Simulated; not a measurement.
## Charge state 0 of VN3H in C (Fd-3m)

One charge state (0) of a complex in C (Fd-3m), run in a cell of 216 host atoms with 1 site emptied, 3 N put on sites of the host and 1 H added.

Method: plane-wave PAW DFT, PBEsol; relaxation and single points of a defect supercell.

### 1. Starting point

The cell holds 216 atoms: 212 C, 3 N and 1 H. Cell: a = 10.661 Å, b = 10.661 Å, c = 10.661 Å, α = 90.0°, β = 90.0°, γ = 90.0°. It derives from C (space group Fd-3m). Nearest the centre at fractional (0.417, 0.417, 0.417): H216 at 0.44 Å, N106 at 1.54 Å, C108 at 1.54 Å, N107 at 1.54 Å, N105 at 1.54 Å, C109 at 2.51 Å, C111 at 2.51 Å, C110 at 2.51 Å.

The host's dielectric constants go in as inputs: 5.87 for the electrons alone, 5.87 with the ions, from a response run on this crystal (DFPT, PBEsol) at that run's own cell.

The cell's shortest repeat is 10.7 Å.

### 2. Relaxing the atoms, PBEsol

Each atom starts 0.05 Å or so off its site in a random direction: a symmetric start keeps its symmetry, and would miss off-centre moves and Jahn–Teller distortions. Forces are taken at the zone centre alone.

Contents of q0.relax_smeared/input.yaml:

```yaml
crystal:
  lattice:
    - [3.553803, 0.0, 0.0]
    - [0.0, 3.553803, 0.0]
    - [0.0, 0.0, 3.553803]
  atoms:
    - { symbol: C, position: [0.0, 0.0, 0.0] }
    - { symbol: C, position: [0.0, 0.5, 0.5] }
    - { symbol: C, position: [0.5, 0.0, 0.5] }
    - { symbol: C, position: [0.5, 0.5, 0.0] }
    - { symbol: C, position: [0.25, 0.25, 0.25] }
    - { symbol: C, position: [0.25, 0.75, 0.75] }
    - { symbol: C, position: [0.75, 0.25, 0.75] }
    - { symbol: C, position: [0.75, 0.75, 0.25] }
  supercell: [3, 3, 3]
  defects:
    - { vacancy: 108 }
    - { substitution: { at: 104, symbol: "N" } }
    - { substitution: { at: 105, symbol: "N" } }
    - { substitution: { at: 106, symbol: "N" } }
    - { interstitial: { symbol: H, position: [0.440431, 0.440431, 0.392902] } }
basis:
  ecutwfc: 420
  xc_grid: 2
hamiltonian:
  xc: pbesol
kpoints:
  mp_grid: { grid: [1, 1, 1] }
scf:
  occupations: { method: fermi_dirac, width: 0.01 }
  max_iter: 80
output:
  forces: true
  charged_corrections:
    epsilon: 5.87
    static_epsilon: 5.87
    defect_position: [0.416667, 0.416667, 0.416667]
relax:
  f_tol: 0.01
  max_steps: 80
  random_displacement: { amplitude: 0.05, seed: 7 }
checkpoint:
  write: "../q0.relax_smeared.run"
  compress: false
  write_wavefunctions: true
  write_every: 100000
```

Command:

```sh
dft run input.yaml --threads 4 --pin off --max-ram 14131MiB --backend cpu --events-out ev --progress --plain --runs-dir out
```

Numbers of over 12 decimals in the logs are rounded to 6 here.

Log:

```text
[... repeated set-up lines and file paths are left out, and long positions are rounded to six places ...]
Engine: dft, aarch64-unknown-linux-gnu
Pseudopotentials: kind: paw
Pseudopotential: C, paw, valence charge 4, recommended cutoff 420 eV (normal), C.paw
Pseudopotential: N, paw, valence charge 5, recommended cutoff 420 eV (normal), N.paw
Pseudopotential: H, paw, valence charge 1, recommended cutoff 420 eV (normal), H.paw
Functional definition: PBEsol
  exchange = pbesol_x
  correlation = pbesol_c
Crystal: 216 atoms, lattice volume = 1211.836 Å³
Basis set: ecut = 420 eV, 23703 PW (Γ), exchange–correlation on 144×144×144 points (8 copies of the dense FFT grid, shifted against one another)
Bands: 648, of which v1, the nominal top of the filled ones, is band 432 counted from 1 (431 counted from 0)
Symmetry: 1 space group operations
k-points: 1
Non-local potential: C, projectors of the file, l = 0: 2, l = 1: 2, l = 2: 1
Non-local potential: N, projectors of the file, l = 0: 2, l = 1: 2, l = 2: 1
Non-local potential: H, projectors of the file, l = 0: 2, l = 1: 1
PAW form: soft (Blöchl's): semilocal exchange-correlation on the pseudo side does not see the compensation charge
PAW frozen core: C, regenerated for the run's functional, and the local potential with it (the file was generated under x = pbe(κ = 0.804, μ = 0.219515), c = pbe(β = 0.066725))
PAW frozen core: N, regenerated for the run's functional, and the local potential with it (the file was generated under x = pbe(κ = 0.804, μ = 0.219515), c = pbe(β = 0.066725))
PAW one-centre angular grid: C, 110 points (default); XC on 64 Gauss nodes
PAW one-centre angular grid: N, 110 points (default); XC on 64 Gauss nodes
PAW one-centre angular grid: H, 110 points (default); XC on 64 Gauss nodes
Initial density: superposition of atomic densities (neutral atoms: chi_scale 0, normalization atom), corrected by the library's trained network
Initial wavefunctions: pseudopotential atomic-orbital guess
Functional: x = pbesol(κ = 0.804, μ = 0.123457), c = pbesol(β = 0.046)
SCF iter   1: F=—  HF=-53427.222948 eV  |F-HF|=—  |Δ(HF+E_count)|=         —  Δρ=6.57e-3  dr2=8.20e-1  ethr=1.77e-3  ⟨swp⟩=5.0  Hψ=2639  notcnv=0  defer=132
preconditioner: auto → Resta (q_TF=auto, 2.579 Å⁻¹)  ε∞=4.4  [insulator: Δε(μ)=3.358 eV  Ē_g=16.939 eV  σ=0.010 eV  W_gap=1.00  n_scr=364 (ndim 8)  ℏωp=31.4 eV  f_vac=0.000  D(μ)=0.00/eV (n_scr^D=0)  ε∞_Penn≈4.4]
SCF iter   2: F=—  HF=-53427.057175 eV  |F-HF|=—  |Δ(HF+E_count)|=   1.66e-1  Δρ=3.58e-3  dr2=1.51e-1  ethr=9.49e-5  ⟨swp⟩=2.0  Hψ=804  notcnv=0  defer=210
SCF iter   3: F=—  HF=-53427.020532 eV  |F-HF|=—  |Δ(HF+E_count)|=   3.66e-2  Δρ=9.25e-4  dr2=1.05e-2  ethr=1.75e-5  ⟨swp⟩=2.0  Hψ=875  notcnv=0  defer=210
SCF iter   4: F=—  HF=-53427.019526 eV  |F-HF|=—  |Δ(HF+E_count)|=   1.01e-3  Δρ=2.97e-4  dr2=7.08e-4  ethr=1.22e-6  ⟨swp⟩=2.0  Hψ=875  notcnv=0  defer=210
SCF iter   5: F=—  HF=-53427.023096 eV  |F-HF|=—  |Δ(HF+E_count)|=   3.57e-3  Δρ=8.64e-5  dr2=4.26e-5  ethr=8.20e-8  ⟨swp⟩=2.0  Hψ=1079  notcnv=0  defer=210
SCF iter   6: F=—  HF=-53427.023122 eV  |F-HF|=—  |Δ(HF+E_count)|=   2.58e-5  Δρ=1.83e-5  dr2=2.55e-6  ethr=4.93e-9  ⟨swp⟩=2.0  Hψ=870  notcnv=0  defer=210
SCF iter   7: F=-53427.023123 eV  HF=-53427.023123 eV  |F-HF|=2.77e-8  |Δ(HF+E_count)|=   6.40e-7  Δρ=3.69e-6  dr2=9.21e-8  ethr=2.89e-10  ⟨swp⟩=3.0  Hψ=1515  notcnv=0
SCF 1 converged in 7 iterations: F = -53427.023123 eV  dr2 = 9.21e-8
  greatest PAW one-centre occupation: 0.787 electrons in one spin orbital (limit 2), on the N atom at site 104 (counted from 0), in its partial waves of l = 0
relax step   1: F+E_penalty+E_count = -53427.02312255 eV  Δ(F+E_penalty+E_count) = +0.000e0 eV  max|allowed force component| = 3.670e0 eV/Å  Δτ_max = 0.0000 Å  (7 SCF iters, dr2 threshold 2.50e-6 eV, accepted)
[... the SCF cycles and remarks between the steps are left out from here to the last step ...]
relax step   2: F+E_penalty+E_count = -53437.75202028 eV  Δ(F+E_penalty+E_count) = -1.073e1 eV  max|allowed force component| = 1.900e0 eV/Å  Δτ_max = 0.1125 Å  (5 SCF iters, dr2 threshold 1.00e-4 eV, accepted)
relax step   3: F+E_penalty+E_count = -53440.38328604 eV  Δ(F+E_penalty+E_count) = -2.631e0 eV  max|allowed force component| = 2.838e-1 eV/Å  Δτ_max = 0.0474 Å  (5 SCF iters, dr2 threshold 1.00e-4 eV, accepted)
relax step   4: F+E_penalty+E_count = -53440.40140468 eV  Δ(F+E_penalty+E_count) = -1.812e-2 eV  max|allowed force component| = 6.415e-2 eV/Å  Δτ_max = 0.0155 Å  (4 SCF iters, dr2 threshold 5.03e-6 eV, accepted)
relax step   5: F+E_penalty+E_count = -53440.40262558 eV  Δ(F+E_penalty+E_count) = -1.221e-3 eV  max|allowed force component| = 1.596e-2 eV/Å  Δτ_max = 0.0037 Å  (5 SCF iters, dr2 threshold 2.57e-7 eV, accepted)
SCF iter   1: F=—  HF=-53440.397356 eV  |F-HF|=—  |Δ(HF+E_count)|=         —  Δρ=6.66e-5  dr2=2.89e-5  ethr=3.16e-8  ⟨swp⟩=5.0  Hψ=1487  notcnv=0  defer=210
SCF iter   2: F=—  HF=-53440.402677 eV  |F-HF|=—  |Δ(HF+E_count)|=   5.32e-3  Δρ=3.24e-5  dr2=5.58e-6  ethr=3.35e-9  ⟨swp⟩=2.0  Hψ=902  notcnv=0  defer=210
SCF iter   3: F=—  HF=-53440.402675 eV  |F-HF|=—  |Δ(HF+E_count)|=   1.49e-6  Δρ=6.70e-6  dr2=3.40e-7  ethr=6.45e-10  ⟨swp⟩=2.0  Hψ=790  notcnv=0  defer=210
SCF iter   4: F=-53440.402675 eV  HF=-53440.402675 eV  |F-HF|=3.49e-9  |Δ(HF+E_count)|=   7.59e-8  Δρ=1.44e-6  dr2=1.45e-8  ethr=1.16e-11  ⟨swp⟩=4.0  Hψ=1790  notcnv=0
SCF 6 converged in 4 iterations: F = -53440.402675 eV  dr2 = 1.45e-8
relax step   6: F+E_penalty+E_count = -53440.40267528 eV  Δ(F+E_penalty+E_count) = -4.970e-5 eV  max|allowed force component| = 3.004e-3 eV/Å  Δτ_max = 0.0015 Å  (4 SCF iters, accepted)
NSCF: frozen V_eff on 1 k-points
the band table was solved once a step of the walk had ended and its energy, with any forces and stress, was formed, with the checks that follow a solve (2673 applications of the Hamiltonian). They found nothing against the state; [...]
SCF converged after 4 iterations
Free energy (F): -53440.402675 eV
Harris-Foulkes:  -53440.402675 eV  (|F-HF|=3.49e-9)
Internal energy: -53440.402675 eV  (E = F + TS)
E sigma→0 (E₀):  -53440.402675 eV
Fermi energy:    15.516142 eV
--- Per-component energies (eV) ---
  E_band       = 3741.167004
  E_kinetic    = 19993.271610
  E_local      = -13415.387599  (includes V_loc(G=0)·N_el)
  E_nonlocal   = 5808.778749
  E_hartree    = 2945.220636
  E_xc         = -10458.288852
  E_vxc        = -13029.964454  (∫ρ·V_xc dr)
  E_paw        = -20586.730634  (= ΣΔE_a)
  E_vpaw       = -1505.974727  (= ΣTr[D̂ρ^β])
  E_aug_tail   = 0.000816  (compensation charges beyond the density's cutoff)
  E_ewald      = -37731.825005
  E_core_change = 4.557604  (= ΣΔE_core)
  E_smearing   = -0.000000  (= −TS)
  E_closure    = 0.000000  (closes the sum)
  Σ components = -53440.402675   (vs F -53440.402675, Δ=0.00e0)
--- Forces (eV/Å), atoms counted from 1 ---
  atom   1  C     -0.00021963    -0.00009794    -0.00016826
  atom   2  C      0.00015702     0.00009877    -0.00000032
  [... 36 atoms left out ...]
  atom  39  C      0.00037751    -0.00039958     0.00043784
  [... 46 atoms left out ...]
  atom  86  C     -0.00193028    -0.00051550     0.00059241
  [... 18 atoms left out ...]
  atom 105  N      0.00136553     0.00032107     0.00004964
  atom 106  N      0.00056759     0.00063610    -0.00099398
  atom 107  N      0.00125915     0.00092821    -0.00083172
  atom 108  C     -0.00300440    -0.00226207     0.00176304
  atom 109  C      0.00111370    -0.00103894    -0.00090818
  atom 110  C      0.00068206     0.00090215    -0.00203803
  atom 111  C     -0.00002516    -0.00053054    -0.00032178
  [... 104 atoms left out ...]
  atom 216  H      0.00052920     0.00001255    -0.00010264
  max |Σ_I F_I| component: 2.17e-5 eV/Å
--- Band table (eV) ---
  k-point 0: bands = ["-8.3668", "-7.5487", "-7.4509", "-7.4509", [... 640 left out ...] "24.0923", "24.1004", "24.1095", "24.1095"]
--- Relaxed structure (6 steps of the walk, 6 accepted, 0 SCFs on fresh bases) ---
  F+E_penalty+E_count = -53440.40267528 eV   max|allowed force component| = 3.004e-3 eV/Å
  atoms:
    - { symbol: C, position: [0.000101, 9.912894485389677e-5, 5.691818714443768e-5] }
    - { symbol: C, position: [-0.000145, 0.166631, 0.166610] }
    [... 36 atoms left out ...]
    - { symbol: C, position: [0.250956, 0.420527, 0.582627] }
    [... 46 atoms left out ...]
    - { symbol: C, position: [0.420533, 0.250954, 0.582628] }
    [... 18 atoms left out ...]
    - { symbol: N, position: [0.326518, 0.326518, 0.326311] }
    - { symbol: N, position: [0.326522, 0.507268, 0.507067] }
    - { symbol: N, position: [0.507268, 0.326517, 0.507066] }
    - { symbol: C, position: [0.504907, 0.504904, 0.328679] }
    - { symbol: C, position: [0.413418, 0.583192, 0.582994] }
    - { symbol: C, position: [0.583189, 0.413417, 0.582994] }
    - { symbol: C, position: [0.584104, 0.584105, 0.415664] }
    [... 104 atoms left out ...]
    - { symbol: H, position: [0.446126, 0.446130, 0.387456] }
```

Run time: 2.2 min. Hardware: 4 threads of Arm Neoverse V1, shared host; peak memory 2.5 GiB.

The steps of the relaxation:

| step | energy less that of the first step (eV) | largest force component (eV/Å) |
| --- | --- | --- |
| 1 | 0.0000 | 3.6696 |
| 2 | -10.7289 | 1.8998 |
| 3 | -13.3602 | 0.2838 |
| 4 | -13.3783 | 0.0641 |
| 5 | -13.3795 | 0.0160 |
| 6 | -13.3796 | 0.0030 |

The atoms that moved most (Å, from the sites as typed, ahead of the random displacement, the mean shift of all atoms taken out):

| atom | dx | dy | dz | length |
| --- | --- | --- | --- | --- |
| N105 | -0.075 | -0.074 | -0.076 | 0.130 |
| N107 | 0.076 | -0.074 | 0.074 | 0.130 |
| N106 | -0.074 | 0.076 | 0.075 | 0.130 |
| H216 | 0.059 | 0.059 | -0.059 | 0.102 |
| C108 | 0.050 | 0.050 | -0.050 | 0.087 |
| C86 | 0.039 | 0.008 | -0.008 | 0.041 |
| C39 | 0.008 | 0.039 | -0.008 | 0.041 |
| C16 | 0.008 | 0.008 | -0.039 | 0.041 |

The largest force component ends at 0.0030 eV/Å, within the tolerance of 0.01 eV/Å. The energy fell by 13.38 eV, counted from the randomly displaced start.

Neighbours of the ideal centre at the end:

| atom | distance (Å) |
| --- | --- |
| H216 | 0.542 |
| C108 | 1.628 |
| N105 | 1.666 |
| N106 | 1.669 |
| N107 | 1.669 |
| C16 | 2.499 |
| C39 | 2.501 |
| C86 | 2.501 |
| C31 | 2.506 |
| C78 | 2.506 |
| C40 | 2.508 |
| C88 | 2.508 |
| C110 | 2.510 |
| C109 | 2.510 |
| C102 | 2.523 |
| C103 | 2.523 |

Neighbours of the added atoms: H216: C108 1.09, N106 1.92, N105 1.92 Å.

[end of part 1 of 2]

[Logs are printed without paths, hosts, clocks, repeated set-up lines and the standing remarks that a program may print on its own settings, such as how far it seeks lower states.]

[Hosts, paths, dates, database ids (printed as entryN), source tags and the programs' standing remarks are cut or masked in the printed files.]

[A defect's name tells the site on which it was built; relaxed atoms can leave that site.]

[For some hosts the program warned that the k-mesh of the response run may be too coarse for force constants and the static dielectric constant; such warnings are not shown here.]
